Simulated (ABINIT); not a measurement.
## CaF2 (Fluorite): G0W0 in ABINIT against the screening cutoff in the self-energy

How does the gap of CaF2 (Fluorite) converge in the screening cutoff in the self-energy?

Method: LDA and many-body steps on it, plane waves, in ABINIT 10.8.3.

Most raw output is cut from this account.

## (1) The structure

Symmetry: Fm-3m, No. 225, cubic system. Conventional cell: a = 5.462 Å, b = 5.462 Å, c = 5.462 Å, α = 90.00°, β = 90.00°, γ = 90.00°. Nearest to Ca lie 8 F at 2.37 Å. F has 4 Ca at 2.37 Å nearest. Farther neighbours and most contacts between anions are not listed.

The cell and positions come from the Crystallography Open Database and are kept as given unless a step says otherwise.

## (2) Screening, 4×4×4 mesh, 78 bands, screening to 176.9 eV

This step: ABINIT 10.8.3; RPA screening on LDA, plane waves, norm-conserving pseudopotentials.

The RPA dielectric matrix is built and inverted for each q.

Input file run.abi:

```
acell 3*1.0 Angstrom
rprim 
  0.000000000000 2.731000000000 2.731000000000
  2.731000000000 0.000000000000 2.731000000000
  2.731000000000 2.731000000000 -0.000000000000
ntypat 2
znucl 20 9
natom 3
typat 1 2 2
xred 
  0.000000000000 0.000000000000 0.000000000000
  0.250000000000 0.250000000000 0.250000000000
  0.750000000000 0.750000000000 0.750000000000
pp_dirpath "pseudos"
pseudos "Ca.upf, F.upf"
ecut 36
ngkpt 4 4 4
nshiftk 1
shiftk 0 0 0
kptopt 1
chksymbreak 0
istwfk *1
occopt 1
irdwfk 1
optdriver 3
nband 78
ecuteps 6.5
inclvkb 2
awtr 1
symchi 1
indata_prefix "in"
outdata_prefix "out"
tmpdata_prefix "tmp"
```

On the command line:

```console
$ OMP_NUM_THREADS=1 mpirun -n 4 abinit run.abi > log
```

Wall time 20 s (4 MPI ranks of Arm Neoverse V1, shared host); peak memory 0.65 GiB; 79 s of CPU time.

This step gave:

- ε∞ with local fields, on this mesh, along the program's q direction: 2.240
- the same without local fields: 2.423
- plasma frequency: 28.50 eV
- plane waves in the screening matrix: 229

Local fields lower ε∞ by 8 %. On a Γ-centred mesh this coarse the value itself is usually too large, while a short band sum pulls it down.

## (3) 0.7 Ha

This step: G0W0 on LDA, plane waves, norm-conserving pseudopotentials.

run.abi: that of step 2 with these lines changed.

```diff
@@ -24,8 +24,17 @@
 irdwfk 1
-optdriver 3
+optdriver 4
 nband 78
-ecuteps 6.5
-inclvkb 2
-awtr 1
-symchi 1
+gwcalctyp 0
+ecutsigx 36
+symsigma 1
+nkptgw 2
+kptgw 
+  0.5000000000 0.5000000000 0.0000000000
+  0.0000000000 0.0000000000 0.0000000000
+bdgw 
+  10 14
+  10 15
+ecuteps 0.7
+irdscr 1
+ppmodel 1
 indata_prefix "in"
```

The job ended after 3.2 s (4 MPI ranks; peak memory 0.55 GiB).

Numbers from this step:

| Quantity | Value |
| --- | --- |
| G0W0 gap on the points computed | 12.85 eV |
| starting gap on the mesh | 6.948 eV |
| k of the valence top | 0.5, 0.5, 0 |
| k of the conduction bottom | 0, 0, 0 |
| Z at the valence top | 0.887 |
| Z at the conduction bottom | 0.903 |
| least direct G0W0 gap on the computed points | 13.07 eV |

## (4) 1.3 Ha

run.abi: that of step 3 with these lines changed.

```diff
@@ -36,3 +36,3 @@
   10 15
-ecuteps 0.7
+ecuteps 1.3
 irdscr 1
```

Elapsed: 3.1 s, on 4 MPI ranks; peak memory 0.55 GiB.

This step gave:

* G0W0 gap on the points computed: 12.11 eV
* starting gap on the mesh: 6.948 eV
* k of the valence top: 0.5, 0.5, 0
* k of the conduction bottom: 0, 0, 0
* Z at the valence top: 0.872
* Z at the conduction bottom: 0.896
* least direct G0W0 gap on the computed points: 12.37 eV

## (5) 2.3 Ha

The self-energy is evaluated for the states that the input lists, and the levels follow from it, in one-shot runs by the linearised quasiparticle equation.

run.abi: that of step 4 with these lines changed.

```diff
@@ -36,3 +36,3 @@
   10 15
-ecuteps 1.3
+ecuteps 2.3
 irdscr 1
```

Wall time 3.4 s (4 MPI ranks); peak memory 0.56 GiB.

This step gave:

- G0W0 gap on the points computed: 10.94 eV
- starting gap on the mesh: 6.948 eV
- k of the valence top: 0.5, 0.5, 0
- k of the conduction bottom: 0, 0, 0
- least direct G0W0 gap on the computed points: 11.22 eV

The gap on the mesh goes from 6.95 eV to 10.94 eV, a correction of +3.99 eV.

## (6) 3.2 Ha

run.abi: that of step 5 with these lines changed.

```diff
@@ -36,3 +36,3 @@
   10 15
-ecuteps 2.3
+ecuteps 3.2
 irdscr 1
```

Run time: 3.5 s. Hardware: 4 MPI ranks; peak memory 0.56 GiB; 14 s of CPU time.

This step gave:

| Property | Result |
| --- | --- |
| G0W0 gap on the points computed | 10.89 eV |
| starting gap on the mesh | 6.948 eV |
| k of the valence top | 0.5, 0.5, 0 |
| k of the conduction bottom | 0, 0, 0 |
| least direct G0W0 gap on the computed points | 11.18 eV |

Against the run before, the gap moves by −0.047 eV.

## (7) 4.9 Ha

run.abi: that of step 6 with these lines changed.

```diff
@@ -36,3 +36,3 @@
   10 15
-ecuteps 3.2
+ecuteps 4.9
 irdscr 1
```

The job ended after 5.2 s (4 MPI ranks; peak memory 0.58 GiB; 21 s of CPU time).

Numbers from this step:

```
G0W0 gap on the points computed              : 10.63 eV
starting gap on the mesh                     : 6.948 eV
k of the valence top                         : 0.5, 0.5, 0
k of the conduction bottom                   : 0, 0, 0
least direct G0W0 gap on the computed points : 10.94 eV
```

Against the run before, the gap moves by −0.262 eV.

## (8) 6.5 Ha

run.abi: that of step 7 with these lines changed.

```diff
@@ -36,3 +36,3 @@
   10 15
-ecuteps 4.9
+ecuteps 6.5
 irdscr 1
```

Run time: 8.6 s. Hardware: 4 MPI ranks; peak memory 0.65 GiB.

This step gave:

```yaml
g0w0_gap_on_the_points_computed: 10.57 eV
starting_gap_on_the_mesh: 6.948 eV
k_of_the_valence_top: 0.5, 0.5, 0
k_of_the_conduction_bottom: 0, 0, 0
least_direct_g0w0_gap_on_the_computed_points: 10.88 eV
```

Against the run before, the gap moves by −0.058 eV.

## (9) Side by side

Times are wall times on 4 MPI ranks of Arm Neoverse V1, shared host, good to a factor of about two. A run's time includes the screening step that it read.

| run | mesh | bands | screening cutoff (eV) | DFT gap (eV) | gap on the mesh (eV) | direct (eV) | ε∞ used | time |
| --- | --- | --- | --- | --- | --- | --- | --- | --- |
| 0.7 Ha | 4×4×4 | 78 | 19 | 6.948 | 12.851 | 13.074 | 2.24 | 23 s |
| 1.3 Ha | 4×4×4 | 78 | 35.4 | 6.948 | 12.110 | 12.370 | 2.24 | 23 s |
| 2.3 Ha | 4×4×4 | 78 | 62.6 | 6.948 | 10.936 | 11.221 | 2.24 | 23 s |
| 3.2 Ha | 4×4×4 | 78 | 87.1 | 6.948 | 10.889 | 11.180 | 2.24 | 23 s |
| 4.9 Ha | 4×4×4 | 78 | 133.3 | 6.948 | 10.627 | 10.936 | 2.24 | 25 s |
| 6.5 Ha | 4×4×4 | 78 | 176.9 | 6.948 | 10.569 | 10.877 | 2.24 | 29 s |

## (10) What came out

| Item | Value |
| --- | --- |
| 0.7 Ha | 12.851 eV |
| 1.3 Ha | 12.110 eV |
| 2.3 Ha | 10.936 eV |
| 3.2 Ha | 10.889 eV |
| 4.9 Ha | 10.627 eV |
| 6.5 Ha | 10.569 eV |
| known limits | not at the basis limit; coarse k mesh |

What this shows: The setting moved: screening cutoff in the self-energy. From 0.7 Ha to 6.5 Ha the gap moves by −2.28 eV. The last step still moves it by −0.058 eV. Bands and screening cutoff are coupled, so a series along one setting does not show full convergence. Bands and cutoff are finite, so the gap is not at the basis limit. The miss can reach some tenths of an eV and take either sign; the mesh is an error of its own. In the G0W0 runs levels were corrected at 2 k points alone, so a gap called «on the mesh» is the least over those, and an edge elsewhere would be missed. The 4×4×4 mesh is coarse for this cell, which bears on the long-range parts of exchange and screening.

[Paths, hosts, dates, memory and timing lines, banners, echoed tables and standing remarks are left out of the program output.]

[Logs are printed without paths, hosts, clocks, repeated set-up lines and the standing remarks that a program may print on its own settings, such as how far it seeks lower states.]

[Runs of the session that timed out or met a known fault of the program may be left out.]

[Hosts, paths, dates, database ids (printed as entryN), source tags and the programs' standing remarks are cut or masked in the printed files.]

[G0W0 gaps are taken among the corrected bands and points alone; a level outside them can change the order at an edge.]

[Where the unnamed code stands beside ABINIT at settings called matched, ABINIT's density can come from a denser mesh and the files from another edition; pairs whose starting gaps differed by over 0.03 eV were left out, so agreement reads better than it is.]
